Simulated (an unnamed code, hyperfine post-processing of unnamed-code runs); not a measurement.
# Hyperfine shifts in Fe(OH)2 from spin-polarised DFT

Aim: the shifts that the unpaired electrons of Fe give to the NMR lines of 1H and 17O in Fe(OH)2 at 330 K.

Method: DFT, PBEsol+U, plane-wave PAW, default files (PAW set soft_2), collinear spin, scalar-relativistic, in the unnamed code.

Most raw output is cut from this account.

In doubt: where a d or f shell is part filled, a hybrid can land on a higher state (unnamed code), so the values of those runs are not to be relied on.

### Step 1. The structure

The structure is trigonal, space group P-3m1 (No. 164). The conventional cell has a = 3.243 Å, b = 3.243 Å, c = 4.486 Å, α = 90.00°, β = 90.00°, γ = 120.00°. Nearest to Fe lie 6 O at 2.14 Å. Nearest to O lie 1 H at 0.98 Å and 3 Fe at 2.14 Å. Nearest to H lie 1 O at 0.98 Å. Farther neighbours and most contacts between anions are not listed.

The cell is a computed entry of the Materials Project; it need not be the form that is stable at ambient conditions. The run's cell holds 10 atoms, a multiple of the primitive cell, so that one ion can be reversed against another. The atoms were relaxed beforehand at this level of theory at fixed cell, with all moments parallel.

### Step 2. Saturated spin state

The hyperfine field is read from the state with all Fe moments parallel, which stands for the saturated paramagnet. A Hubbard U holds the open shell closer to the ion than the plain functional does, which changes how much spin reaches the ligands.

input.yaml

```yaml
crystal:
  lattice:
    - [6.48668668, 0.0, 0.0]
    - [-1.62167167, 2.80881773, 0.0]
    - [0.0, 0.0, 4.48560412]
  atoms:
    - { symbol: Fe, position: [0.0, 0.0, 0.0], spin: 4.0 }
    - { symbol: Fe, position: [0.5, 0.0, 0.0], spin: 4.0 }
    - { symbol: O, position: [0.3333918668, 0.3333918668, 0.2296120939] }
    - { symbol: O, position: [0.8333918668, 0.3333918668, 0.2296120939] }
    - { symbol: O, position: [0.1666081332, 0.6666081332, 0.7703879061] }
    - { symbol: O, position: [0.6666081332, 0.6666081332, 0.7703879061] }
    - { symbol: H, position: [0.3334823974, 0.3334823974, 0.4473544769] }
    - { symbol: H, position: [0.8334823974, 0.3334823974, 0.4473544769] }
    - { symbol: H, position: [0.1665176026, 0.6665176026, 0.5526455231] }
    - { symbol: H, position: [0.6665176026, 0.6665176026, 0.5526455231] }
magnetization:
  spin_polarized: true
kpoints:
  mp_grid: { grid: [7, 7, 5] }
scf:
  lower_state_search: "off"
  occupations: { method: fermi_dirac, width: 0.02 }
hamiltonian:
  xc: pbesol
  hubbard: [{ species: Fe, l: d, u_eff: 4 }]
output:
  efg:
    contact_densities: true
    quadrupole_moments_barn: { O: -0.02558, H: 0.00285783 }
  forces: false
  write_density: true
  write_potential: true
  elf: true
  volumetric_format: npy
```

Launch:

```
> dft run input.yaml --threads 4 --pin off --max-ram 8192MiB --backend cpu --events-out ev --progress --plain --runs-dir out
```

The job ended after 9.7 s (4 threads of Intel Xeon Platinum 8488C (Sapphire Rapids), shared host; peak memory 0.79 GiB; 36 s of CPU time).

The cell holds 8.00 μB on 2 Fe, so S = 2.00. The contact field is B = (2μ₀/3) μB ρ_s, 7.769 T for 1 e/Å³, and A_iso = γB/(2πS) sums over all ions. The valence part leaves out the polarisation of the shells that the files keep in the core (H has none; for Li and Na most or all inner electrons count as valence):

| site | atom | atoms in cell | links to Fe | field (T) | valence part (T) | A_iso (MHz) |
| --- | --- | --- | --- | --- | --- | --- |
| H | 7 | 4 | 3 Fe through links of 119° (3) | 0.0520 | 0.0519 | 1.11 |
| O | 3 | 4 | bonded to 3 Fe at 2.14 Å | 10.5 | 11.5 | -30.3 |

Spin density in the ac plane at fractional y = 0.333, with atoms of O and H within 0.2 Å of it.

Ten even steps from '0' (0.00 e/Å³) to '9' (0.14 e/Å³), each cell a mean:
```
576310002576310001
222100001222100001
000000000000000000
000000000000000000
000000000000000000
000000000000000000
000000000000000000
000001000000001010
000016640000026640
122017940122017940
476201200476201100
698300001698300001
```
Columns run along a (6.5 Å), rows up along c (4.5 Å). Atoms in or near the plane, at fractional coordinates: O at (0.33, 0.23), O at (0.83, 0.23), H at (0.33, 0.45), H at (0.83, 0.45).

### Step 3. Spin flips

Above the ordering point the moments are not free: their couplings set the Weiss constant, which scales every shift. Reversing one ion measures these couplings, and shows at once how much of each shift that ion sends.

input.yaml, as its differences from that of step 2:

```diff
@@ -6,4 +6,4 @@
   atoms:
-    - { symbol: Fe, position: [0.0, 0.0, 0.0], spin: 4.0 }
-    - { symbol: Fe, position: [0.5, 0.0, 0.0], spin: 4.0 }
+    - { symbol: Fe, position: [0.0, 0.0, 0.0], spin: -3.5 }
+    - { symbol: Fe, position: [0.5, 0.0, 0.0], spin: 3.5 }
     - { symbol: O, position: [0.3333918668, 0.3333918668, 0.2296120939] }
@@ -31,5 +31 @@
   forces: false
-  write_density: true
-  write_potential: true
-  elf: true
-  volumetric_format: npy
```

Run time: 12 s. Hardware: 4 threads; peak memory 0.78 GiB.

The parallel state has -11200.9397 eV at zero smearing. Each flip reverses one ion with all its periodic images. It gives an energy and, by half the change of the contact field, the share of that set of ions in each shift at 330 K (ppm; atoms of one site can get unlike shares):

| atom reversed | energy (eV) | change (meV) | H | O |
| --- | --- | --- | --- | --- |
| Fe1 | -11200.9410 | -1.3 | 80 / 131 | 14800 / 27900 |

In mean-field theory Θ = ΔE (S + 1) / (6 S k_B): Θ = -4 K. Couplings between an ion and its own images are missing, and in this cell images lie no farther than 1.2 times the shortest distance between magnetic ions, so couplings that may matter are lost and this Θ is not relied on. Θ = 0 is used for the shifts.

### Step 4. The ladder of functionals

Spin transfer to the ligands hangs on how far the functional delocalises the open shell, so other levels show how much the fields depend on it.

Contact fields (T) with all moments parallel; times on 4 threads of Intel Xeon Platinum 8488C (Sapphire Rapids), shared host. B3LYP ran on a 5×5×3 mesh, against 7×7×5 for the first row.

| level | moment (μB) | time | H | O |
| --- | --- | --- | --- | --- |
| PBEsol +U Fe 4 eV | 8.00 | 9.7 s | 0.0520 | 10.5 |
| PBEsol +U Fe 2.5 eV | 8.00 | 7.8 s | 0.0517 | 11.4 |
| B3LYP (in doubt) | 8.00 | 40 s | 0.0319 | 12.2 |

### Step 5. Scaling to the paramagnet

The shift is δ = B · g μB (S + 1) / (3 k_B (T − Θ)) with g = 2; at 330 K and Θ = 0 K one tesla gives 4071 ppm. The anisotropy is a sum over point dipoles on the Fe ions, scaled alike; on atoms bound to Fe, spin in their own p shell adds an anisotropy that this leaves out.

| site | nucleus | δ_iso (ppm) | reduced anisotropy (ppm) | asymmetry |
| --- | --- | --- | --- | --- |
| H | 1H | 212 | 2130 | 0.00 |
| O | 17O | 42700 | -1230 | 0.00 |

The reduced anisotropy is δ_zz − δ_iso, with zz the principal value farthest from δ_iso. The Weiss constant adds its own doubt: exchange couplings from semilocal functionals with a U can miss even their sign, and a Θ lower by 100 K would lower every shift by 23 %.

1H MAS at 2.35 T (100.1 MHz), 20 kHz, 330 K; contact and dipolar shift alone, no orbital or quadrupolar part; lines under 1.5 % of the strongest are left out. NMR lines, with heights relative to the strongest:

| position (ppm) | label | intensity |
| --- | --- | --- |
| -1387.4 | H -8 | 1.6 |
| -1187.5 | H -7 | 5.3 |
| -987.7 | H -6 | 21 |
| -787.8 | H -5 | 69 |
| -587.9 | H -4 | 100 |
| -388.0 | H -3 | 68 |
| -188.1 | H -2 | 46 |
| 11.8 | H -1 | 16 |
| 211.7 | H centre | 31 |
| 411.5 | H +1 | 42 |
| 611.4 | H +2 | 22 |
| 811.3 | H +3 | 22 |
| 1011.2 | H +4 | 35 |
| 1211.1 | H +5 | 13 |
| 1411.0 | H +6 | 24 |
| 1610.9 | H +7 | 25 |
| 1810.7 | H +8 | 26 |
| 2010.6 | H +9 | 18 |
| 2210.5 | H +10 | 10 |
| 2410.4 | H +11 | 4.7 |
| 2610.3 | H +12 | 1.8 |

### Step 6. A run that failed

One trial run was spoilt on purpose (too few SCF iterations).

input.yaml, as its differences from that of step 3:

```diff
@@ -6,4 +6,4 @@
   atoms:
-    - { symbol: Fe, position: [0.0, 0.0, 0.0], spin: -3.5 }
-    - { symbol: Fe, position: [0.5, 0.0, 0.0], spin: 3.5 }
+    - { symbol: Fe, position: [0.0, 0.0, 0.0], spin: 4.0 }
+    - { symbol: Fe, position: [0.5, 0.0, 0.0], spin: 4.0 }
     - { symbol: O, position: [0.3333918668, 0.3333918668, 0.2296120939] }
@@ -23,2 +23,3 @@
   occupations: { method: fermi_dirac, width: 0.02 }
+  max_iter: 5
 hamiltonian:
@@ -30,2 +31,2 @@
     quadrupole_moments_barn: { O: -0.02558, H: 0.00285783 }
-  forces: false
+  forces: true
```

It took 3.7 s on 4 threads; peak memory 0.74 GiB.

It did not converge. It gives no fields.

### Step 7. What came out

- spin of Fe: 2.00
- Weiss constant, mean field (rough, not used): -4 K
- 1H contact shift at 330 K, Θ = 0 K: 212 ppm
- 17O contact shift at 330 K, Θ = 0 K: 42700 ppm

What this shows: At 330 K the Fe moments shift 1H on H by 212 ppm and 17O on O by 42700 ppm, scaled with a pure Curie law. No measured Weiss constant is at hand, and the one from single flips is too rough to scale with, so the shifts are given for a pure Curie law; each 30 K of Θ would move them by about 9 %. Over the levels shown that keep the moment and carry no mark, the field at H runs from 0.0517 T (PBEsol +U Fe 2.5 eV) to 0.0520 T (PBEsol +U Fe 4 eV). 1 further run of this session (trial settings, or flips that did not finish) is not shown. All this holds only well above the ordering temperature and the strongest exchange, neither of which is computed. The orbital (chemical) shift and the pseudocontact shift from g anisotropy are not included. The moment is taken as spin only; Fe in this state can carry an orbital part, which raises the real effective moment. For anions bound to the magnetic ion the point-dipole anisotropy lacks the spin in their own p orbitals, and their lines are broad and relax fast. The dipole sum is for a spherical crystallite; bulk susceptibility, which broadens real lines, and quadrupolar couplings are left out.

[Logs are printed without paths, hosts, clocks, repeated set-up lines and the standing remarks that a program may print on its own settings, such as how far it seeks lower states.]

[Hosts, paths, dates, database ids (printed as entryN), source tags and the programs' standing remarks are cut or masked in the printed files.]
